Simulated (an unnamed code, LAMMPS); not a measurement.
# Local environments in water on Al(111) at 330 K (96 atoms)

The cell holds 96 atoms: 36 Al, 20 O and 40 H. Cell: a = 8.591 Å, b = 9.920 Å, c = 23.017 Å, α = 90.0°, β = 90.0°, γ = 90.0°. It derives from Al (Al(111), 3 layers of 3 x 4 atoms, a = 4.05 A). 20 H2O placed at random, at 0.997 g/cm³, on a fixed slab of Al(111), 3 layers of 3 x 4 atoms, a = 4.05 Å, under 10 Å of vacuum; overlaps pushed apart, then 10 ps at 400 K with 12-6 metals of Heinz, Vaia, Farmer and Naik (J. Phys. Chem. C 112, 17281 (2008)); SPC/E water (Berendsen, Grigera and Straatsma, J. Phys. Chem. 91, 6269 (1987)). Snapshot after 20 ps at 330 K and fixed volume. Regions: solid, 36 atoms (36 Al); liquid, 60 atoms (20 O and 40 H). Vacuum lies along c.

Method: Kohn-Sham DFT, PBE+D4, PAW (set soft_2), plane waves (unnamed code; cutoff 420 eV, k-mesh 2×2×1, gaussian smearing of 0.05 eV), at the geometry as built.

The whole cell was solved; only parts of it are printed.

Local excerpt of 22 atoms (numbers count through the whole input) about H96, which bears the longest force; x, y, z are measured from there.

```
atom      x      y      z  distance (Å)  bonds  Löwdin charge (e)     Fx     Fy  Fz (eV/Å)
 H96   0.00   0.00   0.00          0.00      1               0.42  -0.63  -0.71      -1.25
 O94  -0.51  -0.53  -0.68          1.00      2              -0.73   0.29   0.27       0.55
 H95  -0.07  -0.43  -1.57          1.63      1               0.38   0.21   0.45       0.75
 H74  -2.36  -0.65  -1.48          2.86      1               0.40  -0.50   0.51      -0.72
 O85   0.58  -0.06  -3.13          3.18      2              -0.65   0.41  -0.30      -0.24
 H87   1.29   0.60  -3.38          3.66      1               0.40  -0.44  -0.54       0.28
 H86   0.79  -0.95  -3.53          3.74      1               0.40   0.05   1.12      -0.21
 O73  -3.08  -0.62  -2.18          3.82      2              -0.74   0.17  -0.82       0.33
 H78  -0.90   0.77  -3.66          3.84      1               0.38  -0.50  -0.01      -0.23
 H92  -1.68  -2.47  -2.51          3.91      1               0.40   0.74  -0.47      -0.61
 H75  -2.72  -0.17  -3.00          4.05      1               0.37   0.85   0.42       0.95
 H93  -0.37  -3.41  -2.76          4.40      1               0.42  -1.13   0.75      -0.47
 O91  -1.08  -2.87  -3.21          4.44      2              -0.69   0.23  -0.18       0.95
 O76  -1.85   0.88  -3.94          4.44      2              -0.69   0.21   0.80      -0.43
 H77  -2.07   1.85  -4.01          4.88      1               0.38   0.22  -0.43       0.37
 O43   2.45   1.99  -3.84          4.97      2              -0.73   0.27  -0.25      -0.12
 H45   3.00   1.25  -4.21          5.31      1               0.39  -0.07   0.90       0.03
 H68  -1.41  -2.12  -4.85          5.47      1               0.39   0.15   0.65      -0.39
 H62   1.06   3.44  -4.15          5.49      1               0.39  -0.86   0.45      -0.05
 H71  -4.25  -0.54  -3.48          5.52      1               0.40  -0.28  -0.24      -0.73
 H63  -0.48   3.93  -3.89          5.55      1               0.40   0.74   0.04      -0.47
 H71   4.34  -0.54  -3.48          5.58      1               0.40  -0.28  -0.24      -0.73
```

The column of bonds counts only the pairs H-O within 1.21 Å; other neighbours, such as metal atoms beside each other in a compound, aren't counted, and periodic images can show an atom twice.

Local excerpt of 34 atoms (numbers count through the whole input) about H59, picked at random; x, y, z are measured from there.

```
atom      x      y      z  distance (Å)  bonds  Löwdin charge (e)     Fx     Fy  Fz (eV/Å)
 H59   0.00   0.00   0.00          0.00      1               0.38  -0.48  -0.67       0.52
 O58  -0.24  -0.91   0.33          1.00      2              -0.63  -0.60   0.26       0.61
 H60  -1.02  -0.84   0.96          1.63      1               0.40   0.95   0.28      -0.63
 H53   0.56   1.88   1.43          2.42      1               0.39   1.05   0.56      -0.72
Al29   0.76   0.49  -2.31          2.48      0              -0.03   0.13   0.15      -0.35
 H65   0.68  -2.37   0.42          2.50      1               0.37   0.60  -0.43       0.08
 O52   1.51   1.69   1.18          2.56      2              -0.70  -0.92  -0.58       0.13
 O40  -1.87   1.60   0.84          2.60      2              -0.70  -0.16  -0.33       0.49
 H41  -1.75   1.13   1.72          2.70      1               0.38  -0.20   0.76      -0.57
 H39   1.53   0.61   2.62          3.09      1               0.40   0.46   0.25       0.52
Al26  -0.67  -1.99  -2.31          3.12      0               0.06  -0.01   0.04      -0.13
Al28  -2.10   0.49  -2.31          3.16      0               0.04  -0.01   0.04      -0.08
 H54   1.88   2.46   0.67          3.17      1               0.39  -0.42  -0.11       0.67
 H84   3.19   0.15   0.41          3.22      1               0.40   0.95   0.15       0.27
 O64   1.00  -3.32   0.46          3.49      2              -0.70  -0.60  -0.08      -0.14
 O61  -1.37  -0.23   3.21          3.50      2              -0.71  -0.21  -0.49       0.26
 H42  -2.20   2.53   1.01          3.50      1               0.39   0.18  -0.64       0.32
 H62  -0.71  -0.97   3.35          3.56      1               0.39  -0.86   0.45      -0.05
Al27   2.20  -1.99  -2.31          3.76      0               0.02  -0.01   0.05      -0.26
Al32  -0.67   2.97  -2.31          3.82      0               0.05   0.04   0.03      -0.03
 H89  -0.89  -3.73   0.47          3.87      1               0.38  -0.77   0.17      -0.27
 H83  -3.81   0.54   0.44          3.88      1               0.40  -0.55  -0.38      -0.01
 O37   1.74   0.15   3.48          3.90      2              -0.66  -0.61   0.53       1.11
 H66   2.00  -3.33   0.43          3.91      1               0.37  -0.48   0.59       0.30
 H90  -2.40  -3.35  -0.04          4.12      1               0.38   0.68  -0.40       0.51
 H44   1.20  -1.57   3.65          4.15      1               0.39  -0.13  -0.66      -0.07
 O82   4.11  -0.16   0.67          4.16      2              -0.63  -0.24   0.64      -0.10
 H63  -2.25  -0.48   3.62          4.29      1               0.40   0.74   0.04      -0.47
Al30   3.63   0.49  -2.31          4.33      0              -0.01   0.01   0.07      -0.24
 H51   3.84  -1.96   0.41          4.33      1               0.38  -0.06  -0.62       0.69
Al33   2.20   2.97  -2.31          4.36      0               0.07   0.03  -0.05      -0.18
 O88  -1.86  -3.99   0.52          4.43      2              -0.66   0.25   0.41      -0.09
 O43   0.67  -2.41   3.67          4.44      2              -0.73   0.27  -0.25      -0.12
 O82  -4.49  -0.16   0.67          4.54      2              -0.63  -0.24   0.64      -0.10
```

The column of bonds counts only the pairs H-O within 1.21 Å; other neighbours, such as metal atoms beside each other in a compound, aren't counted, and periodic images can show an atom twice.

Length of the force by element:

```
element  coordination  atoms  mean length of the force (eV/Å)  spread   least   most
     Al           all     36                           0.0937   0.114  0.0137  0.545
      H           all     40                            0.963   0.273   0.487   1.57
      O           all     20                            0.729   0.242   0.329   1.37
```

Löwdin charges by element (they lack the spilled electrons, 0.035 e an atom on average):

```
element  coordination  atoms  mean charge (e)  spread    least    most
     Al           all     36           0.0403  0.0243  -0.0297  0.0664
      H           all     40            0.391  0.0121    0.365   0.416
      O           all     20           -0.684  0.0337   -0.740  -0.629
```

The force components of 0.43 eV/Å r.m.s. hold both thermal displacement and the mismatch between the potential that made the cell and DFT, above all in bond lengths inside molecules. The network of contacts between molecules at the start is that of the classical potential that made the cell, and needn't be the one that DFT or experiment would give. The Löwdin charges lack the electrons that the projection spills, 0.035 e an atom on average.

Run time: 25 s on 8 threads of Intel Xeon Platinum 8488C (Sapphire Rapids), shared host (unnamed code, SCF and DOS, PBE+D4, Al9H10O5, 96 atoms, k-mesh 2×2×1, cutoff 420 eV).

[Logs are printed without paths, hosts, clocks, repeated set-up lines and the standing remarks that a program may print on its own settings, such as how far it seeks lower states.]

[Hosts, paths, dates, database ids (printed as entryN), source tags and the programs' standing remarks are cut or masked in the printed files.]
